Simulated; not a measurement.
# Formation energy and levels of the hydrogen interstitial H_i (6-fold void) in BN (P6_3mc)

Wanted: the transition levels of a hydrogen interstitial in BN (P6_3mc), from a cell of 128 host atoms with 1 H put in.

Calculated with an electronic-structure code; place-levels on r2SCAN runs: charge-transition levels and formation energies with image-charge correction and potential alignment at the atomic sites; PAW set soft_1.

This is a report of a sequence of runs, with most program output left out.

### Step 1. Set-up

The cell holds 129 atoms: 64 B, 64 N and 1 H. Cell: a = 12.182 Å, b = 12.182 Å, c = 9.832 Å, α = 126.2°, β = 126.2°, γ = 92.6°. It derives from BN (space group P6_3mc). Nearest the centre at fractional (0.047, 0.047, 0.000): H129 at 0.00 Å, B116 at 1.67 Å, N58 at 1.67 Å, B1 at 1.67 Å, N11 at 1.67 Å, B67 at 1.67 Å, N9 at 1.67 Å, B87 at 1.97 Å.

Screening for the image-charge correction: ε∞ = (4.59, 4.59, 4.76), ε0 = (6.67, 6.67, 7.23), computed on the host (DFPT, PBEsol, on the r2SCAN cell), and a cell off the functional's own equilibrium shifts the ionic part.

The cell's shortest repeat is 9.8 Å.

### Step 2. The runs of each charge state

Levels follow from differences of total energies between charge states, each relaxed by itself.

Random displacements of about 0.05 Å break the site symmetry at the start, so that the relaxation can reach a distorted minimum if there is one. Forces are taken at one point at (¼, ¼, ¼). The cell holds 1 electron more than the neutral one, with a uniform background that keeps it neutral on the whole.

The sampling was tested on the host first: at the k-points planned (1x1x1 shifted 0.25 0.25 0.25) its energy lies -0.007 eV an atom from the dense-mesh value, under the bound of 0.02 eV set for this test; that bounds the host's error, not the defect's.

One of the inputs; charge, spin and start change from state to state.

Contents of qm1.relax/input.yaml:

```yaml
crystal:
  lattice:
    - [-3.81497882, 2.20257905, 4.20687859]
    - [3.81497882, -2.20257905, 4.20687859]
    - [1.27165961, 2.20257905, -4.20687859]
  atoms:
    - { symbol: B, position: [0.33368227, 0.16701561, 0.5] }
    - { symbol: B, position: [0.33368227, 0.66701561, 0.0] }
    - { symbol: B, position: [0.83368227, 0.16701561, 0.0] }
    - { symbol: B, position: [0.83368227, 0.66701561, 0.5] }
    - { symbol: B, position: [0.41701561, 0.08368227, 0.0] }
    - { symbol: B, position: [0.41701561, 0.58368227, 0.5] }
    - { symbol: B, position: [0.91701561, 0.08368227, 0.5] }
    - { symbol: B, position: [0.91701561, 0.58368227, 0.0] }
    - { symbol: "N", position: [0.02098439, 0.35431773, 0.0] }
    - { symbol: "N", position: [0.02098439, 0.85431773, 0.5] }
    - { symbol: "N", position: [0.52098439, 0.35431773, 0.5] }
    - { symbol: "N", position: [0.52098439, 0.85431773, 0.0] }
    - { symbol: "N", position: [0.10431773, 0.27098439, 0.5] }
    - { symbol: "N", position: [0.10431773, 0.77098439, 0.0] }
    - { symbol: "N", position: [0.60431773, 0.27098439, 0.0] }
    - { symbol: "N", position: [0.60431773, 0.77098439, 0.5] }
  supercell: [2, 2, 2]
  defects: [{ interstitial: { symbol: H, position: [0.047, 0.047, 0.0] } }]
total_charge: -1
basis:
  ecutwfc: 500
  xc_grid: 2
hamiltonian:
  xc: r2scan
  pseudopotentials: { kind: paw, paw: { folder: soft_1 } }
kpoints:
  mp_grid: { grid: [1, 1, 1], shift: [0.25, 0.25, 0.25] }
scf:
  occupations: { method: fixed }
  max_iter: 80
output:
  forces: true
  charged_corrections: { epsilon: [4.59, 4.59, 4.76], static_epsilon: [6.67, 6.67, 7.23] }
relax:
  f_tol: 0.02
  max_steps: 80
  random_displacement: { amplitude: 0.05, seed: 6600 }
checkpoint:
  write: "../qm1.relax.run"
  compress: false
  write_wavefunctions: true
  write_every: 100000
```

Launch:

```sh
dft run input.yaml --threads 8 --pin off --max-ram 22609MiB --backend cpu --events-out ev --progress --plain --runs-dir out
```

The relaxed structure is kept and the sampling changed to a 2×2×2 shifted mesh.

The run of this state that the levels use, under r2SCAN:

Contents of qm1.point/input.yaml:

```yaml
crystal:
  checkpoint: "../qm1.relax.run"
  host: checkpoint
total_charge: -1
basis:
  ecutwfc: 500
  xc_grid: 2
hamiltonian:
  xc: r2scan
  pseudopotentials: { kind: paw, paw: { folder: soft_1 } }
kpoints:
  mp_grid: { grid: [2, 2, 2], shift: [0.5, 0.5, 0.5] }
scf:
  occupations: { method: fermi_dirac, width: 0.01 }
  max_iter: 80
output:
  forces: true
  eigenvalues: true
  charged_corrections:
    epsilon: [4.59, 4.59, 4.76]
    static_epsilon: [6.67, 6.67, 7.23]
    defect_position: [0.047, 0.047, 0.0]
  eigenstates: { localisation: true }
  populations: true
  band_densities: [{ bands: [v1, v1] }, { bands: [c1, c1] }]
  write_density: true
  write_potential: true
  volumetric_format: npy
  elf: true
checkpoint:
  read: "../qm1.relax.run"
  write: "../qm1.point.run"
  compress: false
  write_wavefunctions: false
  write_every: 100000
```

Relaxations under r2SCAN at one point at (¼, ¼, ¼); times on 8 threads of Arm Neoverse V2, shared host:

```
charge  moment (μB)  occupations    outcome  steps  largest displacement against the far atoms (Å)     time
    −1            0        fixed  converged     11                                            0.44  5.3 min
     0            1        fixed  converged      5                                            0.17  5.9 min
    +1            0        fixed  converged     17                                            1.15  6.9 min
```

Single points under r2SCAN at a 2×2×2 shifted mesh; times on 8 threads of Arm Neoverse V2, shared host:

| charge | moment (μB) | occupations | outcome | time |
| --- | --- | --- | --- | --- |
| −1 | 0 | fermi-dirac | converged | 8.7 min |
| 0 | 1 | fermi-dirac | converged | 4.9 min |
| +1 | 0 | fermi-dirac | converged | 2.2 min |

Distances (Å) from H129 to the nearest atoms after relaxation with r2SCAN:

| charge | moment (μB) | 1. | 2. | 3. | 4. | 5. | 6. |
| --- | --- | --- | --- | --- | --- | --- | --- |
| −1 | 0 | B 1.14 | B 1.58 | B 1.58 | N 1.81 | N 1.81 | N 1.82 |
| 0 | 1 | B 1.59 | B 1.59 | B 1.59 | N 1.78 | N 1.78 | N 1.78 |
| +1 | 0 | N 1.01 | B 1.40 | N 1.73 | B 1.86 | B 1.87 | N 2.23 |

### Step 3. place-levels, r2SCAN

A charged cell interacts with its images and the background, and its potential has another zero than the host's. place-levels removes the first by a point-charge model, screened by the static dielectric constant since the ions have relaxed around the charge, and the second by comparing potentials at atoms far from the defect.

The host is a run of the defect-free crystal in the same cutoffs, grids and k-points, so that basis and sampling errors cancel in part in the differences. Its band edges come from a run of the primitive cell that searches the zone for them. The host is run in a cell of 16 atoms on a matching mesh. Chemical potentials are energies per atom of H (H2 molecule), run with the same functional and cutoff.

Contents of levels.point.yaml:

```yaml
host:
  run: host.point.run
  levels_from: { run: edges.point.run }
states: [qm1.point.run, q0_M1.point.run, qp1.point.run]
geometry_from:
  qm1.point.run: qm1.relax.run
  q0_M1.point.run: q0_M1.relax.run
  qp1.point.run: qp1.relax.run
  host.point.run: host.relax.run
chemical_potentials:
  H:
    energy: -15.945394
    dataset: "<sha256 of the dataset>"
epsilon: [4.59, 4.59, 4.76]
static_epsilon: [6.67, 6.67, 7.23]
vertical:
  - { from: qm1.point.run, to: qm1.point_neutral.run }
  - { from: qp1.point.run, to: qp1.point_neutral.run }
```

Launch:

```sh
dft place-levels levels.point.yaml -- --threads 8 --pin off --max-ram 22609MiB
```

It took 0.42 s on 8 threads of Arm Neoverse V2, shared host.

Under r2SCAN the gap is 5.72 eV, (+1/0) 3.15, (0/−1) 2.98 eV; the steps are inverted, so the lowest state changes at (+1/−1) 3.07 eV.

Levels between the charges placed, in eV above the valence top:

|  | gap (eV) | (+1/0) | (0/−1) |
| --- | --- | --- | --- |
| r2SCAN | 5.72 | 3.15 | 2.98 |

Corrections by state:

```csv
charge,moment (μB),image terms and alignment (eV),band filling (eV),ε used,"over the lowest of its charge, as the program ranks them, band filling apart (eV)"
+1,0.0,0.339,-,"principal values (6.67, 6.67, 7.23)",0.000
0,1.0,0.000,-,-,0.000
−1,0.0,0.260,-,"principal values (6.67, 6.67, 7.23)",0.000
```

The charged structures listed were also run neutral, and place-levels reads from each pair, by the potential or the spins, how wide the charge is by which they differ; that can be the carrier of either run.

```
charge  rms radius (Å)  spread where it is widest against the cell (Å)  wide from (Å)  reading
    +1             1.8                                            1.02           0.88     wide
    −1             1.7                                            0.81           0.88   narrow
```

The neutral runs of these pairs need not share the spin of the lowest neutral state, and very wide values only mean spread over the cell.

From the program's caveats on the states, each cut to its opening words:

- charge +1: it parts from the run at its places by a charge that spreads by about 1 Å along one vector (0.9 Å or more is wide), by its potential at epsilon [4.59, 4.59, [...]
- charge 0 (1 μB): flagged: stability check not made
- charge −1: the far atoms show a dipole or second moment of the defect's charge, for which the correction takes or leaves out 0.051 eV: further moments aren't read, and [...]

The host's formation energy from the elements is -1.301 eV per atom; it sets how far the chemical potentials can move.

Limit set by the element alone; other compounds of these elements are not counted. Chemical potentials from the elements' reference states: B 0.00 eV, N -2.60 eV, H 0.00 eV. Formation energy by charge state (B-rich; gap 5.72 eV):

| charge | at valence top (eV) | at conduction bottom (eV) | correction included (eV) |
| --- | --- | --- | --- |
| +1 | 2.14 | 7.86 | 0.34 |
| 0 | 5.30 | 5.30 | 0.00 |
| −1 | 8.28 | 2.56 | 0.26 |

| Fermi level (eV) | lowest formation energy (eV) |
| --- | --- |
| 0.00 | 2.14 |
| 0.52 | 2.66 |
| 1.04 | 3.18 |
| 1.56 | 3.70 |
| 2.08 | 4.22 |
| 2.60 | 4.74 |
| 3.12 | 5.15 |
| 3.64 | 4.63 |
| 4.16 | 4.12 |
| 4.68 | 3.60 |
| 5.20 | 3.08 |
| 5.72 | 2.56 |

Limit set by the element alone; other compounds of these elements are not counted. Chemical potentials from the elements' reference states: N 0.00 eV, B -2.60 eV, H 0.00 eV. Formation energies (N-rich), with the Fermi level at the valence top and at the conduction bottom (gap 5.72 eV):

| charge | at valence top (eV) | at conduction bottom (eV) | correction included (eV) |
| --- | --- | --- | --- |
| +1 | 2.14 | 7.86 | 0.34 |
| 0 | 5.30 | 5.30 | 0.00 |
| −1 | 8.28 | 2.56 | 0.26 |

Fermi level (eV), lowest formation energy (eV) and a bar from the least value:
```
     0.00       2.14 
     0.52       2.66 #####
     1.04       3.18 ##########
     1.56       3.70 ################
     2.08       4.22 #####################
     2.60       4.74 ##########################
     3.12       5.15 ##############################
     3.64       4.63 #########################
     4.16       4.12 ####################
     4.68       3.60 ##############
     5.20       3.08 #########
     5.72       2.56 ####
```

### Step 4. The same at the relaxations' own k-points

The relaxations' own energies give the levels at their sampling, for comparison.

Contents of levels.relax_mesh.yaml:

```yaml
host:
  run: host.relax.run
  levels_from: { run: edges.relax.run }
states: [qm1.relax.run, q0_M1.relax.run, qp1.relax.run]
chemical_potentials:
  H:
    energy: -15.945394
    dataset: "<sha256 of the dataset>"
```

Launch:

```sh
dft place-levels levels.relax_mesh.yaml -- --threads 8 --pin off --max-ram 22609MiB
```

The job ended after 0.15 s (8 threads).

Levels between neighbouring charges, in eV above the valence top:

```
                        gap (eV)  (+1/0)  (0/−1)
one point at (¼, ¼, ¼)      5.72    3.16    3.00
  a 2×2×2 shifted mesh      5.72    3.15    2.98
```

Going from one point at (¼, ¼, ¼) to a 2×2×2 shifted mesh moves the levels that carry no band-filling term by up to 0.02 eV and formation energies against the elements by up to 0.02 eV.

### Step 5. Levels against the band edges, PBEsol

PBEsol on the same structure is run to see how far the result rests on the functional, though not on the errors that semilocal functionals share; the sampling changes too, to one point at (¼, ¼, ¼), so differences hold both changes.

Contents of qm1.pbesol/input.yaml:

```yaml
crystal:
  checkpoint: "../qm1.relax.run"
  host: checkpoint
total_charge: -1
basis:
  ecutwfc: 420
  xc_grid: 2
hamiltonian:
  xc: pbesol
  pseudopotentials: { kind: paw, paw: { folder: soft_1 }, xc_functional: pbe }
kpoints:
  mp_grid: { grid: [1, 1, 1], shift: [0.25, 0.25, 0.25] }
scf:
  occupations: { method: fermi_dirac, width: 0.01 }
  max_iter: 80
output:
  forces: true
  eigenvalues: true
  charged_corrections:
    epsilon: [4.59, 4.59, 4.76]
    static_epsilon: [6.67, 6.67, 7.23]
    defect_position: [0.047, 0.047, 0.0]
  eigenstates: { localisation: true }
  populations: true
  band_densities: [{ bands: [v1, v1] }, { bands: [c1, c1] }]
  write_density: true
  write_potential: true
  volumetric_format: npy
  elf: true
checkpoint:
  write: "../qm1.pbesol.run"
  compress: false
  write_wavefunctions: false
  write_every: 100000
```

The job ended after 21 s (8 threads; peak memory 2 GiB; 2.6 min of CPU time).

Contents of levels.pbesol.yaml:

```yaml
host:
  run: host.pbesol.run
  levels_from: { run: edges.pbesol.run }
states: [qm1.pbesol.run, q0_M1.pbesol.run, qp1.pbesol.run]
geometry_from:
  qm1.pbesol.run: qm1.relax.run
  q0_M1.pbesol.run: q0_M1.relax.run
  qp1.pbesol.run: qp1.relax.run
  host.pbesol.run: host.relax.run
chemical_potentials:
  H:
    energy: -15.609228
    dataset: "<sha256 of the dataset>"
```

Launch:

```sh
dft place-levels levels.pbesol.yaml -- --threads 8 --pin off --max-ram 22609MiB
```

It took 0.27 s on 8 threads.

Under PBEsol the gap is 4.95 eV, (+1/0) 2.75, (0/−1) 2.83 eV.

### Step 6. The ladder

Levels between neighbouring charges, in eV above each run's own valence top:

|  | gap (eV) | (+1/0) | (0/−1) | CPU time a state at this stage (restarts are quicker than cold starts) |
| --- | --- | --- | --- | --- |
| r2SCAN, 2×2×2 shifted mesh | 5.72 | 3.15 | 2.98 | 23 min |
| PBEsol on r2SCAN structures, (¼, ¼, ¼) | 4.95 | 2.75 | 2.83 | 3.7 min |

### Step 7. Results

```
gap of the host                                                          : 5.72 eV (r2SCAN)
level (plus 1/0)                                                         : 3.15 eV above the valence top, not a change between lowest states
level (0/minus 1)                                                        : 2.98 eV above the valence top, not a change between lowest states
level (plus 1/minus 1)                                                   : 3.07 eV above the valence top
lowest of the charges placed, just above the valence top (0.02 eV)       : +1
lowest of the charges placed, just below the conduction bottom (0.02 eV) : −1
lowest formation energy at mid-gap of the charges run, B-rich            : 5.00 eV
lowest formation energy at mid-gap of the charges run, N-rich            : 5.00 eV
```

Of the charges placed (−1, 0 and +1), the lowest changes at 3.07 eV (+1/−1) above the valence top, in a gap of 5.72 eV. (+1/−1) passes over charge 0, which lies 0.09 eV above the two there; a lower structure or spin state of it, if missed, would change that. Charges above +1 and below −1 were not placed, so these runs say nothing of levels that involve them. States placed: +1 at 0 μB; 0 at 1 μB; −1 at 0 μB. Other spin states or structures, where not listed, weren't placed. At charge +1 the atom put in ends up to 1.1 Å from its starting place, so the name tells the start alone and the levels can join different sites. H is taken at its element; compounds, which aren't counted here, bound the chemical potentials and would shift these formation energies. Going from one point at (¼, ¼, ¼) to a 2×2×2 shifted mesh moves the levels that carry no band-filling term by up to 0.02 eV and formation energies against the elements by up to 0.02 eV. Limits: r2SCAN makes the gap too small and tends to spread out bound carriers; where a gas molecule sets a chemical potential or the host's formation energy, its binding is uncorrected; force components of up to 0.15 eV/Å remain in a run at the final settings.

[Logs are printed without paths, hosts, clocks, repeated set-up lines and the standing remarks that a program may print on its own settings, such as how far it seeks lower states.]

[Hosts, paths, dates, database ids (printed as entryN), source tags and the programs' standing remarks are cut or masked in the printed files.]

[Where a table of states has a column of steps, it counts the stored structures, which are thinned; the runs took as many ionic steps or more.]

[A defect's name tells the site on which it was built; relaxed atoms can leave that site.]

[For some hosts the program warned that the k-mesh of the response run may be too coarse for force constants and the static dielectric constant; such warnings are not shown here.]
